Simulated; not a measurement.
# G0W0 on several functionals: WO3 (P4/nmm)

One-shot GW is not self-consistent; how far does the start matter for WO3 (P4/nmm)?

Calculated with an electronic-structure code; G0W0 on several functionals, plane waves, PAW.

The database entry behind the starting cell lists a temperature of 1200 K, so it need not match the best structure at ambient conditions.

## Step 1: Set-up

It takes space group P4/nmm (No. 129, tetragonal). The conventional cell has a = 5.303 Å, b = 5.303 Å, c = 3.935 Å, α = 90.00°, β = 90.00°, γ = 90.00°. Nearest to W lie 6 O at 1.73 to 2.21 Å. O has 2 W at 1.89 Å nearest. Nearest to O lie 2 W at 1.73 to 2.21 Å. Farther neighbours and most contacts between anions are not listed.

The cell and positions come from the Crystallography Open Database and are kept as given unless a step says otherwise. Spin-orbit coupling is left out unless a step names it. The default PAW set here is soft_2. Its files were made with PBE.

## Step 2: G0W0 on LDA

G0W0 replaces the xc potential by the self-energy, built once from these orbitals. Only a window of levels is corrected, while the sums run over the empty bands that the input names.

This step: G0W0 on LDA, plane waves, PAW.

Contents of input.yaml:

```yaml
crystal:
  lattice:
    - [5.3031, 0.0, 0.0]
    - [0.0, 5.3031, 0.0]
    - [0.0, 0.0, 3.9348]
  atoms:
    - { symbol: W, position: [0.5, 0.0, 0.9336] }
    - { symbol: W, position: [0.0, 0.5, 0.0664] }
    - { symbol: O, position: [0.25, 0.75, 0.0] }
    - { symbol: O, position: [0.75, 0.75, 0.0] }
    - { symbol: O, position: [0.75, 0.25, 0.0] }
    - { symbol: O, position: [0.25, 0.25, 0.0] }
    - { symbol: O, position: [0.5, 0.0, 0.494] }
    - { symbol: O, position: [0.0, 0.5, 0.506] }
kpoints:
  mp_grid: { grid: [4, 4, 4] }
hamiltonian:
  xc: lda
scf:
  occupations: { method: fixed }
gw:
  n_empty_bands: 993
  ecut_chi: 250.0
  qp_bands: [v2, c2]
  qp_kpoints: band_edges
  screening: { model: contour_deformation }
```

Run with:

```console
dft run input.yaml --threads 3 --pin off --max-ram 64512MiB --backend cuda --events-out ev --progress --plain --runs-dir out --devices 1 --max-vram 24GiB  # rebuilt from the run's record
```

Numbers of over 12 decimals in the logs are rounded to 6 here.

Log:

```text
GPUs: using 1 of 1 available (devices: 1).
Engine: dft, x86_64-unknown-linux-gnu
Pseudopotentials: kind: paw
Pseudopotential: W, paw, valence charge 14, recommended cutoff 420 eV (normal), W.paw
Pseudopotential: O, paw, valence charge 6, recommended cutoff 420 eV (normal), O.paw
Functional definition: SPW92
  exchange = slater_x
  correlation = pw_c
device memory: the entry about to start is reckoned to put 1.6 GiB on a device that reports 62.8 GiB free (of which the cap on the GPU budget leaves the run 24.0 GiB)
GPU FFT provider: cuFFT
GPU libraries: cuBLAS 13.8.1, cuFFT 12.4.0, cuSOLVER 12.3.2
Crystal: 8 atoms, lattice volume = 110.658 Å³
Basis set: ecut = 420 eV, 2141 PW (Γ)
Bands: 40, of which v1, the nominal top of the filled ones, is band 32 counted from 1 (31 counted from 0)
Symmetry: 16 space group operations
Space group: P4/nmm (ITA 129), of the structure as read, at distance tolerance 4.8e-5 Å
k-points: 18 of 64
Non-local potential: W, projectors of the file, l = 0: 3, l = 1: 2, l = 2: 2, l = 3: 1
Non-local potential: O, projectors of the file, l = 0: 2, l = 1: 2, l = 2: 1
PAW form: soft (Blöchl's): semilocal exchange-correlation on the pseudo side does not see the compensation charge
PAW frozen core: W, regenerated for the run's functional, and the local potential with it (the file was generated under x = pbe(κ = 0.804, μ = 0.219515), c = pbe(β = 0.066725))
PAW frozen core: O, regenerated for the run's functional, and the local potential with it (the file was generated under x = pbe(κ = 0.804, μ = 0.219515), c = pbe(β = 0.066725))
PAW one-centre angular grid: W, 590 points (default); XC on 64 Gauss nodes
PAW one-centre angular grid: O, 110 points (default); XC on 64 Gauss nodes
Initial density: superposition of atomic densities (neutral atoms: chi_scale 0, normalization atom), corrected by the library's trained network
Initial wavefunctions: pseudopotential atomic-orbital guess
GPU buffer pool allocated for 34992 grid points (all kernels)
GPU transforms: local potential and band sums: pruned to the plane-wave sphere, on 36×36×27
Functional: x = slater, c = lda
SCF iter   1: F=—  HF=-23593.489185 eV  |F-HF|=—  |Δ(HF+E_count)|=         —  Δρ=1.90e-2  dr2=3.90e-1  ethr=1.77e-3  ⟨swp⟩=4.8  Hψ=2593  notcnv=0  defer=98
preconditioner: auto → Resta (q_TF=auto, 2.490 Å⁻¹)  ε∞=5.7  [insulator: Δε(μ)=0.213 eV  Ē_g=11.304 eV  n_scr=30 (ndim 8)  ℏωp=24.5 eV  f_vac=0.199  ε∞_Penn≈5.7]
SCF iter   2: F=—  HF=-23593.414147 eV  |F-HF|=—  |Δ(HF+E_count)|=   7.50e-2  Δρ=7.14e-3  dr2=4.18e-2  ethr=6.09e-4  ⟨swp⟩=2.0  Hψ=1221  notcnv=0  defer=101
SCF iter   3: F=—  HF=-23593.405369 eV  |F-HF|=—  |Δ(HF+E_count)|=   8.78e-3  Δρ=2.26e-3  dr2=3.57e-3  ethr=6.53e-5  ⟨swp⟩=2.0  Hψ=1051  notcnv=0  defer=105
SCF iter   4: F=—  HF=-23593.404563 eV  |F-HF|=—  |Δ(HF+E_count)|=   8.06e-4  Δρ=1.02e-3  dr2=1.08e-3  ethr=5.58e-6  ⟨swp⟩=2.4  Hψ=1188  notcnv=0  defer=105
SCF iter   5: F=—  HF=-23593.404366 eV  |F-HF|=—  |Δ(HF+E_count)|=   1.98e-4  Δρ=2.24e-4  dr2=6.63e-5  ethr=1.69e-6  ⟨swp⟩=2.1  Hψ=1071  notcnv=0  defer=85
SCF iter   6: F=—  HF=-23593.404391 eV  |F-HF|=—  |Δ(HF+E_count)|=   2.52e-5  Δρ=8.48e-5  dr2=1.41e-5  ethr=1.04e-7  ⟨swp⟩=2.9  Hψ=1333  notcnv=0  defer=36
SCF iter   7: F=—  HF=-23593.404394 eV  |F-HF|=—  |Δ(HF+E_count)|=   2.51e-6  Δρ=3.03e-5  dr2=1.65e-6  ethr=2.21e-8  ⟨swp⟩=2.2  Hψ=871  notcnv=0  defer=36
SCF iter   8: F=-23593.404395 eV  HF=-23593.404395 eV  |F-HF|=4.51e-8  |Δ(HF+E_count)|=   1.31e-6  Δρ=5.96e-6  dr2=4.17e-8  ethr=1.56e-10  ⟨swp⟩=9.3  Hψ=2854  notcnv=0
SCF 1 converged in 8 iterations: F = -23593.404395 eV  dr2 = 4.17e-8
  greatest PAW one-centre occupation: 1.000 electrons in one spin orbital (limit 2), on the W atom at site 1 (counted from 0), in its partial waves of l = 0
device memory: the entry about to start is reckoned to put 2.0 GiB on a device that reports 62.5 GiB free (of which the cap on the GPU budget leaves the run 24.0 GiB)
NSCF: frozen V_eff on 18 k-points
the band table was solved once the SCF had ended and its energy, with any forces and stress, was formed, with the checks that follow a solve (2672 applications of the Hamiltonian). They found nothing against the state; the energy, forces and stress were not computed again (output.eigenvalues in the input reference)
device memory: the entry about to start is reckoned to put 5.6 GiB on a device that reports 62.5 GiB free (of which the cap on the GPU budget leaves the run 24.0 GiB)
NSCF: frozen V_eff on 18 k-points
G₀W₀ screening: q 1/18
[... further progress lines ...]
SCF converged after 8 iterations
Free energy (F): -23593.404395 eV
Harris-Foulkes:  -23593.404395 eV  (|F-HF|=4.51e-8)
Internal energy: -23593.404395 eV  (E = F + TS)
E sigma→0 (E₀):  -23593.404395 eV
Fermi energy:    5.828319 eV
--- Per-component energies (eV) ---
  E_band       = -721.004473
  E_kinetic    = 1935.398324
  E_local      = -5477.029125  (includes V_loc(G=0)·N_el)
  E_nonlocal   = 306.880049
  E_hartree    = 2009.563170
  E_xc         = -957.203764
  E_vxc        = -1026.755866  (∫ρ·V_xc dr)
  E_paw        = -17500.461813  (= ΣΔE_a)
  E_vpaw       = -478.638559  (= ΣTr[D̂ρ^β])
  E_aug_tail   = 0.015078  (compensation charges beyond the density's cutoff)
  E_ewald      = -3911.714148
  E_core_change = 1.147835  (= ΣΔE_core)
  E_smearing   = -0.000000  (= −TS)
  E_closure    = 0.000000  (closes the sum)
  Σ components = -23593.404395   (vs F -23593.404395, Δ=0.00e0)
--- Band table (eV; the first three rows and the last of 18) ---
  k-point 0: bands = [... 28 lower, 4.5814, 4.6645, 4.6645, 5.8208, 6.3448, 7.3671, 7.3671, 10.7594, ... 4 higher]
  k-point 1: bands = [... 28 lower, 4.6465, 4.8331, 4.8331, 5.8251, 6.3518, 8.5945, 8.5945, 11.0510, ... 4 higher]
  k-point 2: bands = [... 28 lower, 4.6568, 5.4699, 5.4699, 5.8283, 6.3579, 9.7023, 9.7023, 11.2276, ... 4 higher]
  k-point 17: bands = [... 28 lower, 3.9565, 3.9565, 5.4428, 5.4428, 9.7279, 9.7279, 9.8790, 9.8790, ... 4 higher]
--- G₀W₀: contour deformation, 8 samples at zero and on the imaginary axis and 1 off it, 64 q-points, 993 empty bands' worth ---
  eigenvalues of the whole cell's RPA ε∞ on this k-mesh (on a slab, of 1 + 4πα/V) = 4.6449, 9.2249, 9.2249; static W/v taken at q = 0 is 0.140444
  bands read: the sum over 1025 bands ends inside a degenerate multiplet in 10 slots, whose members it reads at an even weight; the widest, k=2: bands 1025 to 1026 (counted from 1) at 1/2 each
  gw.qp_kpoints: band_edges: 11 of 18 stored k-points solved, in 1 pass; an edge of the gap read off the rows below is read off those points alone
    valence top: of the k-points left out ik 10 came nearest to being solved in a further pass, in band 32 (counted from 1, as in the quasiparticle table): it holds the edge there only if its correction is more favourable than any solved in that band by at least 0.652 eV; those differ by 0.084 eV
    conduction bottom: of the k-points left out ik 12 came nearest to being solved in a further pass, in band 33 (counted from 1, as in the quasiparticle table): it holds the edge there only if its correction is more favourable than any solved in that band by at least 1.661 eV; those differ by 0.199 eV
    ik  band        ε_KS         Σx   Σc(E_QP)       V_xc       Z   E_QP_lin       E_QP  E_QP is
     0    31      4.6645   -25.8222     4.1831   -21.2424  0.6861     4.2616     4.2679  root
     0    32      5.8208   -26.3442     4.3285   -21.6371  0.6903     5.4379     5.4422  root
     0    33      6.3448   -15.5032    -4.3209   -20.5007  0.7713     7.0316     7.0213  root
     0    34      7.3671   -15.5329    -4.2426   -20.5665  0.7606     8.1737     8.1580  root
     1    31      4.8331   -25.5409     4.3534   -20.7294  0.6867     4.3676     4.3750  root
     1    32      5.8251   -26.3592     4.3344   -21.6459  0.6903     5.4419     5.4463  root
     1    33      6.3518   -15.4867    -4.3292   -20.4930  0.7712     7.0392     7.0289  root
     1    34      8.5945   -16.5338    -4.4483   -21.7934  0.7401     9.4250     9.4057  root
     2    31      5.4699   -26.2379     4.2717   -21.5132  0.6947     5.0105     5.0169  root
     2    32      5.8283   -26.3729     4.3380   -21.6570  0.6902     5.4462     5.4505  root
     2    33      6.3579   -15.4639    -4.3361   -20.4773  0.7712     7.0455     7.0351  root
     2    34      9.7023   -17.2309    -4.9010   -22.9813  0.7175    10.5784    10.5516  root
     3    31      4.6474   -25.3867     4.3328   -20.6730  0.6759     4.2605     4.2666  root
     3    32      5.5433   -26.0667     4.3497   -21.3324  0.6876     5.1537     5.1586  root
     3    33      7.5556   -16.4889    -4.0835   -21.2247  0.7471     8.2186     8.2078  root
     3    34      7.8807   -15.9378    -4.2751   -20.9954  0.7529     8.6794     8.6632  root
     4    31      4.8597   -25.5771     4.3441   -20.7918  0.6856     4.4116     4.4185  root
     4    32      5.5502   -26.0945     4.3616   -21.3480  0.6875     5.1604     5.1653  root
     4    33      7.5500   -16.4296    -4.1005   -21.1840  0.7475     8.2146     8.2038  root
     4    34      8.8439   -16.2728    -4.6225   -21.7096  0.7389     9.6793     9.6582  root
     5    31      5.3993   -26.1778     4.2884   -21.4355  0.6941     4.9389     4.9455  root
     5    32      5.5511   -26.1026     4.3730   -21.3442  0.6873     5.1608     5.1657  root
     5    33      7.5522   -16.4094    -4.1063   -21.1695  0.7475     8.2167     8.2059  root
     5    34      9.8410   -16.9260    -5.0474   -22.8188  0.7171    10.7132    10.6863  root
[...]
15    31      4.3535   -26.0685     4.3930   -21.2175  0.6897     3.8876     3.8955  root
    15    32      4.3535   -26.0685     4.3930   -21.2175  0.6897     3.8876     3.8955  root
    15    33      7.5159   -15.7079    -4.2622   -20.7682  0.7573     8.3303     8.3139  root
    15    34      7.5159   -15.7079    -4.2622   -20.7682  0.7573     8.3303     8.3139  root
    17    31      5.4428   -26.2231     4.2954   -21.4671  0.6945     4.9755     4.9822  root
    17    32      5.4428   -26.2231     4.2954   -21.4671  0.6945     4.9755     4.9822  root
    17    33      9.7279   -17.1731    -4.9329   -22.9577  0.7174    10.6068    10.5795  root
    17    34      9.7279   -17.1731    -4.9329   -22.9577  0.7174    10.6068    10.5795  root
```

Wall time 86 s (1 × NVIDIA H100 80GB HBM3 (shared by 3 runs) with 3 threads of AMD EPYC 7R13 (Zen 3), shared host); peak memory 4.7 GiB; 2.8 min of CPU time.

This step gave:

```
bands summed                                 : 1025
RPA ε∞ on this mesh (eigenvalues)            : 4.645, 9.225, 9.225
plane waves in the screening matrix          : 979
q-points in the mesh                         : 64
G0W0 gap on the mesh                         : 1.571 eV
k of the valence top                         : 0, 0, -0.5
k of the conduction bottom                   : 0, 0, 0
starting gap on the mesh                     : 0.5165 eV
Z at the valence top                         : 0.6902
Z at the conduction bottom                   : 0.7713
least direct G0W0 gap on the computed points : 1.579 eV
```

The gap on the mesh goes from 0.52 eV to 1.57 eV, a correction of +1.05 eV. Between the two edge states, bare exchange in place of the xc potential would open the gap by 9.71 eV, and correlation takes back 8.66 eV.

(Part 1 of 2 ends here.)

[Paths, hosts, dates, memory and timing lines, banners, echoed tables and standing remarks are left out of the program output.]

[Logs are printed without paths, hosts, clocks, repeated set-up lines and the standing remarks that a program may print on its own settings, such as how far it seeks lower states.]

[Runs of the session that timed out or met a known fault of the program may be left out.]

[Cells called generated may have been cut or substituted from an entry of the Crystallography Open Database or the Materials Project.]

[Hosts, paths, dates, database ids (printed as entryN), source tags and the programs' standing remarks are cut or masked in the printed files.]
